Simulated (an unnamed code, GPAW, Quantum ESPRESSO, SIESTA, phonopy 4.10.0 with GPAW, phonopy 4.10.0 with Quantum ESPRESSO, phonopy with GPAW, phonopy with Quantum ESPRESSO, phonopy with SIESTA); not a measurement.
# Nb (Im-3m): bases and programs for finite displacements

Wanted: supercells of Nb (Im-3m) of one size, with several sources of forces.

Method: DFT LDA, plane waves, GBRV ultrasoft pseudopotentials (first level), in Quantum ESPRESSO 7.5.

## Step 1: The starting structure

It takes space group Im-3m (No. 229, cubic). The conventional cell has a = 3.301 Å, b = 3.301 Å, c = 3.301 Å, α = 90.00°, β = 90.00°, γ = 90.00°. Nearest to Nb lie 8 Nb at 2.86 Å.

## Step 2: A first look

A cheap run with smearing and empty bands tells whether the crystal has a gap, which sets the smearing width and the k meshes later on.

This step: DFT LDA, scalar-relativistic, plane waves, PAW; PAW set soft_1 (unnamed code).

The input, input.yaml:

```yaml
crystal:
  lattice:
    - [-1.650605, 1.650605, 1.650605]
    - [1.650605, -1.650605, 1.650605]
    - [1.650605, 1.650605, -1.650605]
  atoms:
    - { symbol: Nb, position: [0.0, 0.0, 0.0] }
kpoints:
  mp_grid: { grid: [8, 8, 8] }
hamiltonian:
  xc: lda
  pseudopotentials: { kind: paw, paw: { folder: soft_1 }, xc_functional: pbe }
scf:
  occupations: { method: gaussian, width: 0.1 }
output:
  forces: true
  stress: true
  eigenvalues: true
```

Run with:

```bash
$ dft run input.yaml --threads 4 --pin off --max-ram 9216MiB --backend cpu --events-out ev --progress --plain --runs-dir out
```

Numbers of over 12 decimals in the logs are rounded to 6 here.

What it wrote:

```text
Engine: dft, x86_64-unknown-linux-gnu
Pseudopotentials: kind: paw
Pseudopotential: Nb, paw, valence charge 13, recommended cutoff 420 eV (normal), soft_1/Nb.paw
Functional definition: SPW92
  exchange = slater_x
  correlation = pw_c
Crystal: 1 atoms, lattice volume = 17.988 Å³
Basis set: ecut = 420 eV, 369 PW (Γ)
Bands: 11, of which v1, the nominal top of the filled ones, is band 7 counted from 1 (6 counted from 0)
Symmetry: 48 space group operations
Space group: Im-3m (ITA 229), of the structure as read, at distance tolerance 2.6e-5 Å
k-points: 29 of 512
Non-local potential: Nb, projectors of the file, l = 0: 3, l = 1: 2, l = 2: 2, l = 3: 1
PAW form: soft (Blöchl's): semilocal exchange-correlation on the pseudo side does not see the compensation charge
PAW frozen core: Nb, regenerated for the run's functional, and the local potential with it (the file was generated under x = pbe(κ = 0.804, μ = 0.219515), c = pbe(β = 0.066725))
[...]
E_aug_tail   = 0.000040  (compensation charges beyond the density's cutoff)
  E_ewald      = -1341.359756
  E_core_change = 0.425694  (= ΣΔE_core)
  E_smearing   = -0.006929  (= −TS)
  E_closure    = -0.000000  (closes the sum)
  Σ components = -4442.626915   (vs F -4442.626915, Δ=0.00e0)
--- Forces (eV/Å), atoms counted from 1 ---
  atom   1  Nb    -0.00000000    -0.00000000     0.00000000
  max |Σ_I F_I| component: 8.22e-32 eV/Å
--- Stress (GPa, compression-positive) ---
       -8.030004       0.000000       0.000000
       -0.000000      -8.030004      -0.000000
        0.000000      -0.000000      -8.030004
  P = ⅓ Tr σ = -8.0300 GPa (-80.300 kbar)
--- Band table (eV; the first three rows and the last of 29) ---
  k-point 0: bands = [... 3 lower, -12.0441, 11.6205, 17.8666, 17.8666, 17.8666, 20.7758, 20.7758, 31.7187]
  k-point 1: bands = [... 3 lower, -12.0459, 12.2406, 17.4983, 17.7433, 18.4810, 20.3248, 20.7878, 32.1583]
  k-point 2: bands = [... 3 lower, -12.0505, 13.5558, 16.7327, 17.4265, 20.1993, 20.2628, 20.9299, 31.8828]
  k-point 28: bands = [... 3 lower, -12.9851, 13.7956, 13.7956, 23.1480, 23.1480, 23.1480, 26.6054, 26.6054]
[key lines of the parts left out:]
SCF converged after 6 iterations
Free energy (F): -4442.626915 eV
Fermi energy:    17.402218 eV
```

Elapsed: 0.3 s, on 4 threads of AMD EPYC 9R14 (Zen 4), shared host; peak memory 0.31 GiB.

Numbers from this step:

```
pressure          : -8.030 GPa
volume per atom   : 17.99 Å³
gap on the k-mesh : 0 eV
```

No gap opens on this mesh, so smearing is kept; the start stands at -8.0 GPa.

## Step 3: Relaxing the cell, Quantum ESPRESSO LDA

A level has its own equilibrium cell, which is sought here; levels that aren't relaxed below take the first one's cell. Plane waves with GBRV ultrasoft potentials: the basis doesn't move with the atoms and converges with the cutoff.

This step: DFT LDA, plane waves, GBRV ultrasoft pseudopotentials (Quantum ESPRESSO 7.5).

The input, relax.py:

```python
import os
import numpy as np
from ase.io import read, write
from ase.calculators.espresso import Espresso, EspressoProfile
from ase.constraints import FixSymmetry
from ase.optimize import BFGS
from ase.filters import FrechetCellFilter

def calculator(label):
    return Espresso(profile=EspressoProfile(command='mpirun -n 4 pw.x -nk 4', pseudo_dir=os.path.abspath('pseudo')), directory=label,
                    pseudopotentials={'Nb': 'Nb.upf'}, kpts=(18, 18, 18),
                    input_data=dict(ecutwfc=54.0, ecutrho=324.0, occupations='smearing', smearing='fd', degauss=0.00735, conv_thr=1e-10,
                                    mixing_beta=0.7, electron_maxstep=200, tprnfor=True, tstress=True))

atoms = read('POSCAR')
atoms.set_constraint(FixSymmetry(atoms, symprec=1e-3))
atoms.calc = calculator('relax')
opt = BFGS(FrechetCellFilter(atoms), trajectory='relax.traj')
if not opt.run(fmax=0.002, steps=80):
    raise RuntimeError('relaxation not converged')
print('cell', atoms.cell.cellpar().round(4), 'volume per atom', round(atoms.get_volume() / len(atoms), 4))
```

The input, POSCAR:

```
Nb
 1.0000000000000000
    -1.6506050000000001    1.6506050000000001    1.6506050000000001
     1.6506050000000001   -1.6506050000000001    1.6506050000000001
     1.6506050000000001    1.6506050000000001   -1.6506050000000001
 Nb 
   1
Direct
 -0.0000000000000000  0.0000000000000000  0.0000000000000000
```

Run with:

```bash
$ python relax.py
```

What it wrote:

```text
[clock times left out]
Step          Energy          fmax
BFGS:    0    -1606.741595        0.947857
BFGS:    1    -1606.763865        0.161900
BFGS:    2    -1606.764404        0.006196
BFGS:    3    -1606.764410        0.000094
cell [  2.8129   2.8129   2.8129 109.4712 109.4712 109.4712] volume per atom 17.1335
```

The steps of the relaxation:

```csv
step,energy less that of the first step (eV),volume (Å³)
1,0.0000,17.99
2,-0.0223,17.27
3,-0.0228,17.13
4,-0.0228,17.13
```

| conventional cell, symmetrised | before | after | change |
| --- | --- | --- | --- |
| a (Å) | 3.301 | 3.248 | -1.6 % |
| b (Å) | 3.301 | 3.248 | -1.6 % |
| c (Å) | 3.301 | 3.248 | -1.6 % |
| volume (Å³/atom) | 17.99 | 17.13 | -4.8 % |

The relaxed structure:

```
Nb
1.0
    -1.62404    1.62404    1.62404
     1.62404   -1.62404    1.62404
     1.62404    1.62404   -1.62404
Nb
1
Direct
  0.00000 0.00000 0.00000
```

Numbers from this step:

* volume per atom: 17.13 Å³

The cutoff is raised for this step, since the stress converges more slowly than the forces and a low one would shrink the cell.

## Step 4: Displaced cells, Quantum ESPRESSO LDA (own cell)

Moving one atom of a 2×2×2 supercell by 0.02 Å and reading all forces gives a row of force constants; symmetry keeps the number of cells small.

The input, forces.py:

```python
import os
import numpy as np
from ase.io import read, write
from ase.calculators.espresso import Espresso, EspressoProfile
from glob import glob

def calculator(label):
    return Espresso(profile=EspressoProfile(command='mpirun -n 4 pw.x -nk 4', pseudo_dir=os.path.abspath('pseudo')), directory=label,
                    pseudopotentials={'Nb': 'Nb.upf'}, kpts=(8, 8, 8),
                    input_data=dict(ecutwfc=40.0, ecutrho=240.0, occupations='smearing', smearing='fd', degauss=0.00735, conv_thr=1e-10,
                                    mixing_beta=0.7, electron_maxstep=200, tprnfor=True, tstress=False))

forces = []
for name in sorted(glob('POSCAR-*')):
    atoms = read(name, format='vasp')
    atoms.calc = calculator(name.replace('POSCAR', 'disp'))
    forces.append(atoms.get_forces())
    print(name, 'energy', round(atoms.get_potential_energy(), 6), 'eV  largest force', round(float(abs(forces[-1]).max()), 5), 'eV/A', flush=True)
np.save('forces.npy', np.array(forces))
```

The input, POSCAR:

```
Nb
 1.0000000000000000
    -1.6240362999999987    1.6240363000000000    1.6240363000000004
     1.6240363000000007   -1.6240362999999991    1.6240363000000015
     1.6240363000000007    1.6240363000000011   -1.6240362999999991
 Nb 
   1
Direct
  0.0000000000000000 -0.0000000000000000  0.0000000000000000
```

The input, displace.py:

```python
import phonopy
from phonopy.interface.calculator import read_crystal_structure, write_supercells_with_displacements

cell, info = read_crystal_structure('POSCAR', interface_mode='vasp')
ph = phonopy.Phonopy(cell, supercell_matrix=[2, 2, 2], primitive_matrix='P')
ph.generate_displacements(distance=0.02)
write_supercells_with_displacements('vasp', ph.supercell, ph.supercells_with_displacements)
ph.save('phonopy_disp.yaml')
print(len(ph.supercells_with_displacements), 'displaced supercells of', len(ph.supercell), 'atoms')
```

Run with:

```bash
$ python displace.py
$ python forces.py
```

What it wrote:

```text
POSCAR-001 energy -12854.046074 eV  largest force 0.11532 eV/A
```

The largest force component is 0.12 eV/Å. The forces are taken at 40 Ry, well under the cutoff of the relaxation, so they carry a larger basis error.

## Step 5: Force constants by phonopy, Quantum ESPRESSO LDA (own cell)

Forces over shifts give the constants, symmetry fills in the rest, and the drift of the forces is removed so that the acoustic modes vanish at Γ. Only wavevectors that fit the supercell are exact.

The input, phonons.py:

```python
import numpy as np
import phonopy

ph = phonopy.load('phonopy_disp.yaml', produce_fc=False, is_nac=False)
f = np.load('forces.npy')
ph.forces = f - f.mean(axis=1, keepdims=True)
ph.produce_force_constants()
ph.symmetrize_force_constants()
ph.run_mesh([2, 2, 2], is_gamma_center=True)
for q, w, x in zip(ph.mesh.qpoints, ph.mesh.weights, ph.mesh.frequencies):
    print('q', np.round(q, 4), 'weight', w, 'THz', np.round(x, 3))
ph.run_mesh([15, 15, 15], is_gamma_center=True)
ph.run_thermal_properties(temperatures=[100, 300], cutoff_frequency=0.05)
for t, F, S, C in zip(*ph.thermal_properties.thermal_properties):
    print(f'T {t:.0f} K  F {F:.3f} kJ/mol  S {S:.3f} J/K/mol  Cv {C:.3f} J/K/mol')
```

Run with:

```bash
$ python phonons.py
```

What it wrote:

```text
q [0. 0. 0.] weight 1 THz [-0.  0.  0.]
q [-0.5  0.   0. ] weight 6 THz [4.483 5.16  5.919]
q [-0.5 -0.5  0.5] weight 1 THz [6.831 6.831 6.831]
T 100 K  F 2.730 kJ/mol  S 8.999 J/K/mol  Cv 15.654 J/K/mol
T 300 K  F -1.611 kJ/mol  S 31.686 J/K/mol  Cv 23.589 J/K/mol
```

Worked out from the results:

| Item | Value |
| --- | --- |
| share of modes beyond 3i cm⁻¹ on the dense interpolated mesh | 0 |
| lowest frequency on the path | 0 cm⁻¹ |
| lowest mode on the q mesh (acoustic ones at the zone centre apart) | 149.5 cm⁻¹ |

Frequencies (cm⁻¹) at each irreducible wavevector; negative means imaginary. Frequencies by wavevector:

```csv
q (fractions),star,mode 1,mode 2,mode 3
0 0 0,1,0,0,0
-0.5 0 0,6,149.5,172.1,197.4
-0.5 -0.5 0.5,1,227.9,227.9,227.9
```

Phonopy, no LO-TO term. The phonon branches at the labelled points (cm⁻¹):

| point | branch 1 | branch 2 | branch 3 |
| --- | --- | --- | --- |
| Γ | 0 | 0 | 0 |
| halfway | 167 | 167 | 170 |
| H | 228 | 228 | 228 |
| halfway | 193 | 202 | 213 |
| N | 150 | 172 | 197 |
| halfway | 106 | 122 | 140 |
| Γ | 0 | 0 | 0 |
| halfway | 131 | 131 | 161 |
| P | 180 | 180 | 180 |
| halfway | 180 | 203 | 203 |
| H | 228 | 228 | 228 |
| jump to P | 180 | 180 | 180 |
| halfway | 160 | 176 | 194 |
| N | 150 | 172 | 197 |

The phonon branches as a text plot (rows in cm⁻¹):

```
    223 |          *****                                ***
    214 |         *    ***                            ***
    204 |        *      *****                        * *
    195 |                *   **                     * *      ****
    185 |       *         **   *             *** ***       **
    176 |                 * **  *           * ****  **     ******
    166 |      *           *  *              *    **        **
    157 |                   *  *           *                  **
    147 |     *              ** *         * *                   *
    138 |                      * *
    128 |                       *          *
    119 |    *                   **      *
    109 |                        **       *
    100 |   *                      *
     90 |   *                     **    **
     81 |
     71 |                          *    *
     62 |  *                           *
     52 |                           *  *
     43 |                           *
     33 | *
     24 |                            *
     14 |
      5 |*                            *
         Γ           H       N        Γ         P        H|P    N
```

The lowest mode on the 2×2×2 mesh, acoustic ones at Γ apart, lies at 150 cm⁻¹.

## Step 6: Relaxing the cell, GPAW LDA

A level has its own equilibrium cell, which is sought here; levels that aren't relaxed below take the first one's cell. Plane waves don't move with the atoms and converge with the cutoff; the PAW setups add fixed atomic parts.

This step: DFT LDA, scalar-relativistic, plane waves, GPAW PAW setups (GPAW 26.7.0).

The input, relax.py:

```python
import os
import numpy as np
from ase.io import read, write
from gpaw import GPAW, PW, FermiDirac
from ase.constraints import FixSymmetry
from ase.optimize import BFGS
from ase.filters import FrechetCellFilter

def calculator(label):
    return GPAW(mode=PW(650), xc='LDA', kpts={'size': (18, 18, 18), 'gamma': True}, occupations=FermiDirac(0.1),
                convergence={'forces': 1e-4, 'density': 1e-7}, maxiter=200, txt=label + '.txt')

atoms = read('POSCAR')
atoms.set_constraint(FixSymmetry(atoms, symprec=1e-3))
atoms.calc = calculator('relax')
opt = BFGS(FrechetCellFilter(atoms), trajectory='relax.traj')
if not opt.run(fmax=0.002, steps=80):
    raise RuntimeError('relaxation not converged')
print('cell', atoms.cell.cellpar().round(4), 'volume per atom', round(atoms.get_volume() / len(atoms), 4))
```

POSCAR is that of step 4.

Run with:

```bash
$ mpirun -n 4 gpaw python relax.py
```

What it wrote:

```text
[clock times left out]
Step          Energy          fmax
BFGS:    0      -11.478050        0.103139
BFGS:    1      -11.478293        0.015147
BFGS:    2      -11.478294        0.000049
cell [  2.8081   2.8081   2.8081 109.4712 109.4712 109.4712] volume per atom 17.045
cell [  2.8081   2.8081   2.8081 109.4712 109.4712 109.4712] volume per atom 17.045
cell [  2.8081   2.8081   2.8081 109.4712 109.4712 109.4712] volume per atom 17.045
cell [  2.8081   2.8081   2.8081 109.4712 109.4712 109.4712] volume per atom 17.045
```

Step by step:

```
step  energy less that of the first step (eV)  volume (Å³)
   1                                   0.0000        17.13
   2                                  -0.0002        17.06
   3                                  -0.0002        17.05
```

| conventional cell, symmetrised | before | after | change |
| --- | --- | --- | --- |
| a (Å) | 3.248 | 3.242 | -0.2 % |
| b (Å) | 3.248 | 3.242 | -0.2 % |
| c (Å) | 3.248 | 3.242 | -0.2 % |
| volume (Å³/atom) | 17.13 | 17.05 | -0.5 % |

The relaxed structure:

```
CELL_PARAMETERS angstrom
-1.62123 1.62123 1.62123
1.62123 -1.62123 1.62123
1.62123 1.62123 -1.62123
ATOMIC_POSITIONS crystal
Nb 0.00000 0.00000 0.00000
```

Numbers from this step:

- volume per atom: 17.05 Å³

Its volume is 0.5 % below that of the first level. The cutoff is raised for this step, since the stress converges more slowly than the forces and a low one would shrink the cell.

## Step 7: Forces on displaced supercells, GPAW LDA (own cell)

The input, forces.py:

```python
import os
import numpy as np
from ase.io import read, write
from gpaw import GPAW, PW, FermiDirac
from glob import glob
from ase.parallel import parprint, world

def calculator(label):
    return GPAW(mode=PW(600), xc='LDA', kpts={'size': (8, 8, 8), 'gamma': True}, occupations=FermiDirac(0.1),
                convergence={'forces': 1e-4, 'density': 1e-7}, maxiter=200, txt=label + '.txt')

forces = []
for name in sorted(glob('POSCAR-*')):
    atoms = read(name, format='vasp')
    atoms.calc = calculator(name.replace('POSCAR', 'disp'))
    forces.append(atoms.get_forces())
    parprint(name, 'energy', round(atoms.get_potential_energy(), 6), 'eV  largest force', round(float(abs(forces[-1]).max()), 5), 'eV/A', flush=True)
if world.rank == 0:
    np.save('forces.npy', np.array(forces))
```

The input, POSCAR:

```
Nb
 1.0000000000000000
    -1.6212339000000007    1.6212338999999996    1.6212338999999993
     1.6212338999999991   -1.6212339000000007    1.6212338999999987
     1.6212338999999991    1.6212338999999991   -1.6212339000000002
 Nb 
   1
Direct
 -0.0000000000000000  0.0000000000000000  0.0000000000000000
```

displace.py is that of step 4.

Run with:

```bash
$ python displace.py
$ mpirun -n 4 gpaw python forces.py
```

What it wrote:

```text
POSCAR-001 energy -91.654158 eV  largest force 0.11359 eV/A
```

Worked out from the results:

| Quantity | Value |
| --- | --- |
| net force left over, by displaced cell | 0 eV/Å |

The largest force component is 0.11 eV/Å.

## Step 8: From forces to phonons, GPAW LDA (own cell)

phonons.py is that of step 5.

Run with:

```bash
$ python phonons.py
```

What it wrote:

```text
q [0. 0. 0.] weight 1 THz [-0.  0.  0.]
q [-0.5  0.   0. ] weight 6 THz [4.482 5.135 5.839]
q [-0.5 -0.5  0.5] weight 1 THz [6.776 6.776 6.776]
T 100 K  F 2.704 kJ/mol  S 9.104 J/K/mol  Cv 15.752 J/K/mol
T 300 K  F -1.666 kJ/mol  S 31.850 J/K/mol  Cv 23.609 J/K/mol
```

Frequencies (cm⁻¹) at each irreducible wavevector; negative means imaginary. Frequencies by wavevector:

| q (fractions) | star | mode 1 | mode 2 | mode 3 |
| --- | --- | --- | --- | --- |
| 0 0 0 | 1 | 0 | 0 | 0 |
| -0.5 0 0 | 6 | 149.5 | 171.3 | 194.8 |
| -0.5 -0.5 0.5 | 1 | 226 | 226 | 226 |

Phonopy, no LO-TO term. Phonon branches along the path, in cm⁻¹:

```
    point  branch 1  branch 2  branch 3
        Γ         0         0         0
  halfway       166       166       168
        H       226       226       226
  halfway       192       200       211
        N       150       171       195
  halfway       106       121       138
        Γ         0         0         0
  halfway       130       130       159
        P       179       179       179
  halfway       180       201       201
        H       226       226       226
jump to P       179       179       179
  halfway       160       175       191
        N       150       171       195
```

The phonon branches as a text plot (rows in cm⁻¹):

```
    221 |          *****                                ***
    212 |         *    ***                            ***
    202 |        *      ****                         * *
    193 |                *  ***                     * *      ****
    184 |       *         **   *             ******* *     **
    174 |                 * ***             * ** *  *      ******
    165 |      *           *    *            *    **         *
    155 |                   *  *           *                  **
    146 |     *              ** *           *                   *
    137 |                      * *        *
    127 |                       *          *
    118 |    *                   **      **
    108 |                        **
     99 |                          *     *
     89 |   *                     **    *
     80 |
     71 |                          *    *
     61 |  *                           *
     52 |                           *  *
     42 |                           *
     33 | *
     24 |                            *
     14 |
      5 |*                            *
         Γ           H       N        Γ         P        H|P    N
```

The highest mode goes from 227.9 cm⁻¹ in the first level to 226.0 cm⁻¹, in a cell 0.5 % smaller.

(Part 1 of 2 ends here.)

[Host names and launcher messages were left out of these logs when they were recorded.]

[Logs are printed without paths, hosts, clocks, repeated set-up lines and the standing remarks that a program may print on its own settings, such as how far it seeks lower states.]

[Hosts, paths, dates, database ids (printed as entryN), source tags and the programs' standing remarks are cut or masked in the printed files.]
